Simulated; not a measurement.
## SiC (F-43m): a sound gap and some common mistakes

A sound PBE run on SiC (F-43m) is set beside faulty ones.

Calculated with an electronic-structure code; DFT, PBE, plane waves, PAW.

### Step 1. The structure

It takes space group F-43m (No. 216, cubic). Conventional cell: a = 4.358 Å, b = 4.358 Å, c = 4.358 Å, α = 90.00°, β = 90.00°, γ = 90.00°. Nearest to Si lie 4 C at 1.89 Å. Nearest to C lie 4 Si at 1.89 Å. Farther neighbours are not listed.

The cell and positions come from the Crystallography Open Database and are kept as given unless a step says otherwise. The default PAW set here is soft_2. Its files were made with PBE.

### Step 2. The sound run: PBE bands

Levels along a band path, at the cheap level, show where the edges lie and whether the meshes to come will hold them.

File input.yaml:

```yaml
crystal:
  lattice:
    - [0.0, 2.179, 2.179]
    - [2.179, 0.0, 2.179]
    - [2.179, 2.179, 0.0]
  atoms:
    - { symbol: Si, position: [0.0, 0.0, 0.0] }
    - { symbol: C, position: [0.25, 0.25, 0.25] }
kpoints:
  mp_grid: { grid: [10, 10, 10] }
  band_path:
    path:
      - [[0.0, 0.0, 0.0], [-0.5, -0.5, 0.0], [-0.375, -0.375, 0.25]]
      - [[-0.375, 0.0, 0.375], [0.0, 0.0, 0.0], [0.0, 0.0, 0.5], [-0.5, -0.25, 0.25], [-0.5, -0.5, 0.0]]
    npoints: 10
hamiltonian:
  xc: pbe
scf:
  occupations: { method: fermi_dirac, width: 0.02 }
  n_extra_bands: 4
output:
  eigenvalues: true
  write_density: true
  write_potential: true
  elf: true
  volumetric_format: npy
```

Launch:

```
$ dft run input.yaml --threads 3 --pin off --max-ram 92160MiB --backend cuda --events-out ev --progress --plain --runs-dir out --devices 1 --max-vram 13GiB  # rebuilt from the run's record
```

Numbers of over 12 decimals in the logs are rounded to 6 here.

The program printed:

```text
scf.n_extra_bands = 4 over 4 filled bands (N_el = 8.0): the run solves 8 bands
GPUs: using 1 of 1 available (devices: 1).
Engine: dft, x86_64-unknown-linux-gnu
Pseudopotentials: kind: paw
Pseudopotential: Si, paw, valence charge 4, recommended cutoff 420 eV (normal), Si.paw
Pseudopotential: C, paw, valence charge 4, recommended cutoff 420 eV (normal), C.paw
Functional definition: PBE
  parameter kappa = 0.804
  parameter beta = 0.066725
  exchange = pbe_x(kappa = kappa, mu = beta*pi^2/3)
  correlation = pbe_c(beta = beta)
device memory: the entry about to start is reckoned to put 1.0 GiB on a device that reports 40.2 GiB free (of which the cap on the GPU budget leaves the run 13.0 GiB)
GPU FFT provider: cuFFT
GPU libraries: cuBLAS 13.8.2, cuFFT 12.4.0, cuSOLVER 12.3.4
Crystal: 2 atoms, lattice volume = 20.692 Å³
Basis set: ecut = 420 eV, 411 PW (Γ)
Bands: 8, of which v1, the nominal top of the filled ones, is band 4 counted from 1 (3 counted from 0)
Symmetry: 24 space group operations
Space group: F-43m (ITA 216), of the structure as read, at distance tolerance 2.7e-5 Å
k-points: 47 of 1000 (time reversal used)
Non-local potential: Si, projectors of the file, l = 0: 2, l = 1: 2, l = 2: 2
Non-local potential: C, projectors of the file, l = 0: 2, l = 1: 2, l = 2: 1
PAW form: soft (Blöchl's): semilocal exchange-correlation on the pseudo side does not see the compensation charge
PAW one-centre angular grid: Si, 110 points (default); XC on 64 Gauss nodes
PAW one-centre angular grid: C, 110 points (default); XC on 64 Gauss nodes
Initial density: superposition of atomic densities (neutral atoms: chi_scale 0, normalization atom), corrected by the library's trained network
Initial wavefunctions: pseudopotential atomic-orbital guess
GPU buffer pool allocated for 13824 grid points (all kernels)
GPU transforms: local potential and band sums: pruned to the plane-wave sphere, on 24×24×24
Functional: x = pbe(κ = 0.804, μ = 0.219515), c = pbe(β = 0.066725)
SCF iter   1: F=—  HF=-887.156911 eV  |F-HF|=—  |Δ(HF+E_count)|=         —  Δρ=2.20e-3  dr2=1.02e-3  ethr=1.77e-3  ⟨swp⟩=6.0  Hψ=3097  notcnv=0
preconditioner: auto → none  [insulator: Δε(μ)=1.336 eV  Ē_g=14.040 eV  σ=0.020 eV  W_gap=1.00  n_scr=0 (ndim 8)  ℏωp=23.1 eV  f_vac=0.000  D(μ)=0.00/eV (n_scr^D=0)  ε∞_Penn≈3.7]
SCF iter   2: F=—  HF=-887.156959 eV  |F-HF|=—  |Δ(HF+E_count)|=   4.79e-5  Δρ=7.88e-4  dr2=7.29e-5  ethr=1.27e-5  ⟨swp⟩=2.4  Hψ=1068  notcnv=0
SCF iter   3: F=—  HF=-887.156966 eV  |F-HF|=—  |Δ(HF+E_count)|=   7.08e-6  Δρ=3.50e-4  dr2=6.41e-6  ethr=9.11e-7  ⟨swp⟩=2.7  Hψ=563  notcnv=0
SCF iter   4: F=—  HF=-887.156991 eV  |F-HF|=—  |Δ(HF+E_count)|=   2.51e-5  Δρ=3.60e-5  dr2=1.54e-7  ethr=8.01e-8  ⟨swp⟩=2.2  Hψ=544  notcnv=0
iter 5 did not close the SCF: its close was put off for the readings that it lacked (scf_convergence_deferred on its scf_iter line)
SCF iter   5: F=-887.156991 eV  HF=-887.156991 eV  |F-HF|=1.24e-9  |Δ(HF+E_count)|=   2.45e-7  Δρ=2.84e-6  dr2=1.08e-9  ethr=1.93e-9  ⟨swp⟩=2.0  Hψ=563  notcnv=0
SCF iter   6: F=-887.156991 eV  HF=-887.156991 eV  |F-HF|=4.17e-11  |Δ(HF+E_count)|=   3.09e-9  Δρ=4.29e-7  dr2=2.57e-11  ethr=1.35e-11  ⟨swp⟩=1.0  Hψ=1104  notcnv=0
SCF 1 converged in 6 iterations: F = -887.156991 eV  dr2 = 2.57e-11
[...]
device memory: the entry about to start is reckoned to put 0.6 GiB on a device that reports 40.0 GiB free (of which the cap on the GPU budget leaves the run 13.0 GiB)
NSCF: frozen V_eff on 62 k-points, pencils in batches of 32, up to order 40
SCF converged after 6 iterations
Free energy (F): -887.156991 eV
Harris-Foulkes:  -887.156991 eV  (|F-HF|=4.17e-11)
Internal energy: -887.156991 eV  (E = F + TS)
E sigma→0 (E₀):  -887.156991 eV
Fermi energy:    10.160074 eV
--- Per-component energies (eV) ---
  E_band       = 28.694694
  E_kinetic    = 135.723491
  E_local      = -104.408739  (includes V_loc(G=0)·N_el)
  E_nonlocal   = 51.849436
  E_hartree    = 32.057425
  E_xc         = -105.503264
  E_vxc        = -109.369944  (∫ρ·V_xc dr)
  E_paw        = -612.091571  (= ΣΔE_a)
  E_vpaw       = -9.214384  (= ΣTr[D̂ρ^β])
  E_aug_tail   = 0.000011  (compensation charges beyond the density's cutoff)
  E_ewald      = -284.783780
  E_smearing   = -0.000000  (= −TS)
  E_closure    = 0.000000  (closes the sum)
  Σ components = -887.156991   (vs F -887.156991, Δ=0.00e0)
--- Band table (eV; the first three rows and the last of 47) ---
  k-point 0: bands = ["-5.9243", "9.4796", "9.4796", "9.4796", "15.6933", "16.7893", "16.7893", "16.7893"]
  k-point 1: bands = ["-5.7289", "8.4712", "9.3460", "9.3460", "15.9607", "17.0320", "17.0320", "17.0581"]
  k-point 2: bands = ["-5.1514", "6.3515", "9.0392", "9.0392", "15.6774", "17.3902", "17.3902", "18.2526"]
  k-point 46: bands = ["-0.6988", "2.3441", "4.6856", "4.9084", "14.1642", "17.5362", "19.5053", "20.6798"]
```

Run time: 4.1 s. Hardware: 1 × NVIDIA H100 80GB HBM3 (shared by 6 runs) with 3 threads of AMD EPYC 7R13 (Zen 3), shared host; peak memory 0.87 GiB; 2.5 s of CPU time.

In the SCF lines HF is the Harris–Foulkes energy and dr2 the Hartree energy of the density residual, in eV; the loop may stop once dr2 is under the threshold and the program's other checks hold. Hψ counts applications of the Hamiltonian.

Numbers from this step:

- filled bands: 4
- gap: 1.359 eV
- valence top at: Γ
- conduction bottom at: X
- least direct gap: 4.546 eV

The gap is indirect, with the least direct gap 3.19 eV higher.

### Step 3. Faulty input 1

input.yaml, the sections that differ from step 2:

```yaml
kpoints:
  mp_grid: { grid: [10, 10, 10] }
  band_path:
    path:
      - [0.0, 0.0, 0.0]
      - [-0.5, -0.5, 0.0]
      - [-0.375, -0.375, 0.25]
      - [-0.375, 0.0, 0.375]
      - [0.0, 0.0, 0.5]
      - [-0.5, -0.25, 0.25]
    npoints: 1
scf:
  occupations: { method: fixed }
  n_extra_bands: 4
  max_iter: 2
output:
  eigenvalues: true
# crystal, hamiltonian: as in step 2
```

The program printed:

```text
scf.n_extra_bands = 4 over 4 filled bands (N_el = 8.0): the run solves 8 bands
GPUs: using 1 of 1 available (devices: 1).
Engine: dft, x86_64-unknown-linux-gnu
Pseudopotentials: kind: paw
Pseudopotential: Si, paw, valence charge 4, recommended cutoff 420 eV (normal), Si.paw
Pseudopotential: C, paw, valence charge 4, recommended cutoff 420 eV (normal), C.paw
Functional definition: PBE
  parameter kappa = 0.804
  parameter beta = 0.066725
  exchange = pbe_x(kappa = kappa, mu = beta*pi^2/3)
  correlation = pbe_c(beta = beta)
device memory: the entry about to start is reckoned to put 1.0 GiB on a device that reports 61.4 GiB free (of which the cap on the GPU budget leaves the run 13.0 GiB)
GPU FFT provider: cuFFT
GPU libraries: cuBLAS 13.8.2, cuFFT 12.4.0, cuSOLVER 12.3.4
Crystal: 2 atoms, lattice volume = 20.692 Å³
Basis set: ecut = 420 eV, 411 PW (Γ)
Bands: 8, of which v1, the nominal top of the filled ones, is band 4 counted from 1 (3 counted from 0)
Symmetry: 24 space group operations
Space group: F-43m (ITA 216), of the structure as read, at distance tolerance 2.7e-5 Å
k-points: 47 of 1000 (time reversal used)
Non-local potential: Si, projectors of the file, l = 0: 2, l = 1: 2, l = 2: 2
Non-local potential: C, projectors of the file, l = 0: 2, l = 1: 2, l = 2: 1
PAW form: soft (Blöchl's): semilocal exchange-correlation on the pseudo side does not see the compensation charge
PAW one-centre angular grid: Si, 110 points (default); XC on 64 Gauss nodes
PAW one-centre angular grid: C, 110 points (default); XC on 64 Gauss nodes
Initial density: superposition of atomic densities (neutral atoms: chi_scale 0, normalization atom), corrected by the library's trained network
Initial wavefunctions: pseudopotential atomic-orbital guess
GPU buffer pool allocated for 13824 grid points (all kernels)
GPU transforms: local potential and band sums: pruned to the plane-wave sphere, on 24×24×24
Functional: x = pbe(κ = 0.804, μ = 0.219515), c = pbe(β = 0.066725)
SCF iter   1: F=—  HF=-887.157040 eV  |F-HF|=—  |Δ(HF+E_count)|=         —  Δρ=2.09e-3  dr2=9.03e-4  ethr=1.77e-3  ⟨swp⟩=4.2  Hψ=5024  notcnv=0
preconditioner: auto → none  [insulator: Δε(μ)=1.336 eV  Ē_g=14.040 eV  n_scr=0 (ndim 8)  ℏωp=23.1 eV  f_vac=0.000  ε∞_Penn≈3.7]
SCF iter   2: F=—  HF=-887.156942 eV  |F-HF|=—  |Δ(HF+E_count)|=   9.77e-5  Δρ=7.17e-4  dr2=4.69e-5  ethr=1.13e-5  ⟨swp⟩=3.0  Hψ=2398  notcnv=0
Error: did not converge after 2 iterations: dr2 = 4.69e-5 (threshold 1.00e-7), under the density mixer `msr1`, which `scf.mixing.algorithm: auto` chose by the deck's other keys (type `scf.mixing.algorithm: msr1` to keep it); at k-index 30, counted from 0 in this SCF's own list of k-points, the highest band that the last eigensolve's fill by count filled, 6.291968 eV, and the lowest that it left empty, 10.839679 eV, l [...]
```

The job ended after 11 s (1 × NVIDIA H100 80GB HBM3 (shared by 6 runs) with 3 threads; peak memory 0.82 GiB).

Q: What is the fault?

The run stopped without converging, so none of its numbers is a property of the system.

The program's message: “Error: did not converge after 2 iterations: dr2 = 4.69e-5 (threshold 1.00e-7), under the density mixer `msr1`, which `scf.mixing.algorithm: auto` chose by the deck's other keys (type `scf.mixing.algor …”

The fault: too few SCF iterations. The loop ends before the density is self-consistent.

### Step 4. Faulty input 2

input.yaml, the sections that differ from step 3:

```yaml
kpoints:
  mp_grid: { grid: [10, 10, 10] }
hamiltonian:
  xc: hse
scf:
  occupations: { method: fixed }
  n_extra_bands: 4
# crystal, output: as in step 3
```

The program printed:

```text
Error: YAML parse error: error: line 12 column 7: hamiltonian.xc: unknown variant `hse`, expected one of `lda`, `lda-pw`, `pw92`, `pbe`, `pbesol`, `rpbe`, `revpbe`, `blyp`, `pbe0`, `revpbe0`, `b3lyp`, `b3lyp5`, `hse06`, `wpbeh`, `hiss`, `lc_wpbe`, `cam_b3lyp`, `hf`, `r2scan`, `r2scanh`, `r2scan0`, `r2scan50`
  --> <input>:12:7
   |
10 |   mp_grid: { grid: [10, 10, 10] }
11 | hamiltonian:
12 |   xc: hse
   |       ^ hamiltonian.xc: unknown variant `hse`, expected one of `lda`, `lda-pw`, `pw92`, `pbe`, `pbesol`, `rpbe`, `revpbe`, `blyp`, `pbe0`, `revpbe0`, `b3lyp`, `b3lyp5`, `hse06`, `wpbeh`, `hiss`, `lc_wpbe`, `cam_b3lyp`, `hf`, `r2scan`, `r2scanh`, `r2scan0`, `r2scan50`
13 | scf:
14 |   occupations: { method: fixed }
   |
```

The job ended after 0.04 s (3 threads; peak memory 0.027 GiB).

Question: What is the fault?

The run ended with an error.

The program's message: “Error: YAML parse error: error: line 12 column 7: hamiltonian.xc: unknown variant `hse`, expected one of `lda`, `lda-pw`, `pw92`, `pbe`, `pbesol`, `rpbe`, `revpbe`, `blyp`, `pbe0`, `revpbe0`, `b3lyp`, …”

The fault: a key or word of another program. The word belongs to another program; here the wavefunction cutoff is basis.ecutwfc, the mesh kpoints.mp_grid and the screened hybrid hse06.

### Step 5. Faulty input 3

input.yaml, the sections that differ from step 4:

```yaml
kpoints:
  mp_grid: { grid: [10, 10, 10] }
  band_path:
    path:
      - [0.0, 0.0, 0.0]
      - [-0.5, -0.5, 0.0]
      - [-0.375, -0.375, 0.25]
      - [-0.375, 0.0, 0.375]
      - [0.0, 0.0, 0.5]
      - [-0.5, -0.25, 0.25]
    npoints: 1
hamiltonian:
  xc: pbe
scf:
  occupations: { method: fermi_dirac, width: 0.05 }
  n_extra_bands: 4
  max_iter: 60
total_charge: -1
# crystal, output: as in step 4
```

The program printed:

```text
[...]
GPUs: using 1 of 1 available (devices: 1).
[...]
GPU FFT provider: cuFFT
GPU libraries: cuBLAS 13.8.2, cuFFT 12.4.0, cuSOLVER 12.3.4
Crystal: 2 atoms, lattice volume = 20.692 Å³
Basis set: ecut = 420 eV, 411 PW (Γ)
Bands: 9, of which v1, the nominal top of the filled ones, is band 5 counted from 1 (4 counted from 0)
Symmetry: 24 space group operations
[...]
k-points: 47 of 1000 (time reversal used)
[...]
GPU buffer pool allocated for 13824 grid points (all kernels)
[...]
SCF iter   1: F=—  HF=-875.140950 eV  |F-HF|=—  |Δ(HF+E_count)|=         —  Δρ=1.07e-1  dr2=3.06e0  ethr=1.77e-3  ⟨swp⟩=5.8  Hψ=3317  notcnv=0
[...]
SCF iter   7: F=-874.150825 eV  HF=-874.150825 eV  |F-HF|=5.05e-11  |Δ(HF+E_count)|=   3.29e-8  Δρ=1.14e-6  dr2=1.86e-10  ethr=3.70e-10  ⟨swp⟩=1.0  Hψ=1213  notcnv=0
SCF 1 converged in 7 iterations: F = -874.150825 eV  dr2 = 1.86e-10
[...]
NSCF: frozen V_eff on 6 k-points
SCF converged after 7 iterations
Free energy (F): -874.150825 eV
[...]
Internal energy: -874.145501 eV  (E = F + TS)
E sigma→0 (E₀):  -874.148163 eV
Entropy (-TS):   -0.005324 eV (-2.662 meV/atom)
Fermi energy:    13.814357 eV
[...]
--- Band table (eV; the first three rows and the last of 47) ---
[...]
```

It took 5.5 s on 1 × NVIDIA H100 80GB HBM3 (shared by 6 runs) with 3 threads; peak memory 0.86 GiB.

It printed:

```
Fermi energy : 13.81 eV
```

What is the fault?

The run ended normally, though the input holds a fault or crude settings.

The fault: a charged cell. The added or removed charge fills or empties states, and the cell is no longer the neutral crystal; it is another system.

### Step 6. Faulty input 4

Edit input.yaml of step 5 so:

```diff
@@ -22,3 +22,3 @@
 scf:
-  occupations: { method: fermi_dirac, width: 0.05 }
+  occupations: { method: fermi_dirac, width: 0.02 }
   n_extra_bands: 4
@@ -27,2 +27,3 @@
   eigenvalues: true
-total_charge: -1
+basis:
+  ecutwfc: 60
```

The program printed:

```text
Warning: basis.ecutwfc = 60 eV is below the records' recommended 420 eV, and the density's cutoff is lower with it unless basis.ecutrho_ratio is high enough to keep the records' density cutoff: compare with a run at a higher cutoff
Warning: basis.ecutrho_ratio 4 (ecutrho = 240 eV, dense FFT grid 8×8×8): the grid does not resolve the core-correction charge of C (measure 0.87 e/Å^2.5), Si (0.62); warned from 0.08. The energy and each atom's force then go with where the atoms sit on the grid: [figures from the program's tests cut] If this deck is also warned that a cutoff or its ratio is below what is recommended, mend that before anything below.  [...]
[...]
GPUs: using 1 of 1 available (devices: 1).
[...]
GPU FFT provider: cuFFT
GPU libraries: cuBLAS 13.8.2, cuFFT 12.4.0, cuSOLVER 12.3.4
Crystal: 2 atoms, lattice volume = 20.692 Å³
Basis set: ecut = 60 eV, 15 PW (Γ)
Bands: 8, of which v1, the nominal top of the filled ones, is band 4 counted from 1 (3 counted from 0)
Symmetry: 24 space group operations
[...]
k-points: 47 of 1000 (time reversal used)
[...]
GPU buffer pool allocated for 512 grid points (all kernels)
GPU transforms: local potential and band sums: the whole-box path, slower on large boxes, on 8×8×8 (no pruned transform is built for box sides of 8 points)
[...]
SCF iter   1: F=—  HF=-873.993132 eV  |F-HF|=—  |Δ(HF+E_count)|=         —  Δρ=2.04e-1  dr2=8.54e0  ethr=1.77e-3  ⟨swp⟩=4.7  Hψ=2202  notcnv=0
[...]
SCF iter   6: F=-869.622756 eV  HF=-869.622756 eV  |F-HF|=8.70e-10  |Δ(HF+E_count)|=   1.91e-7  Δρ=7.31e-6  dr2=1.55e-8  ethr=1.25e-9  ⟨swp⟩=3.0  Hψ=1454  notcnv=0
SCF 1 converged in 6 iterations: F = -869.622756 eV  dr2 = 1.55e-8
[...]
SCF converged after 6 iterations
Free energy (F): -869.622756 eV
[...]
Internal energy: -869.622299 eV  (E = F + TS)
E sigma→0 (E₀):  -869.622528 eV
Entropy (-TS):   -0.000457 eV (-0.229 meV/atom)
Fermi energy:    12.389838 eV
[...]
--- Band table (eV; the first three rows and the last of 47) ---
[...]
```

Wall time 7.1 s (1 × NVIDIA H100 80GB HBM3 (shared by 6 runs) with 3 threads); peak memory 0.84 GiB.

It printed:

* Fermi energy: 12.39 eV
* gap: -1.188 eV
* least direct gap: 2.522 eV

Q: What is wrong here?

The run ended normally, though the input holds a fault or crude settings.

The fault: cutoff far too low. The basis can't hold the pseudo-orbitals, so levels and energy are far off. The gap by band count reads -1.19 eV (the bands overlap) against 1.36 eV.

### Step 7. Outcome

```yaml
sound_run: gap 1.36 eV
too_few_scf_iterations: not converged
a_key_or_word_of_another_program: refused
a_charged_cell: converged
cutoff_far_too_low: converged, gap -1.19 eV
```

**Reading.** 1 of the 4 faulty inputs ran to the end and printed a gap: a normal exit is no proof of a sound input, and warnings, forces and pressure in the log are worth a look.

[Paths, hosts, dates, memory and timing lines, banners, echoed tables and standing remarks are left out of the program output.]

[Logs are printed without paths, hosts, clocks, repeated set-up lines and the standing remarks that a program may print on its own settings, such as how far it seeks lower states.]

[Runs of the session that timed out or met a known fault of the program may be left out.]

[Cells called generated may have been cut or substituted from an entry of the Crystallography Open Database or the Materials Project.]

[Hosts, paths, dates, database ids (printed as entryN), source tags and the programs' standing remarks are cut or masked in the printed files.]
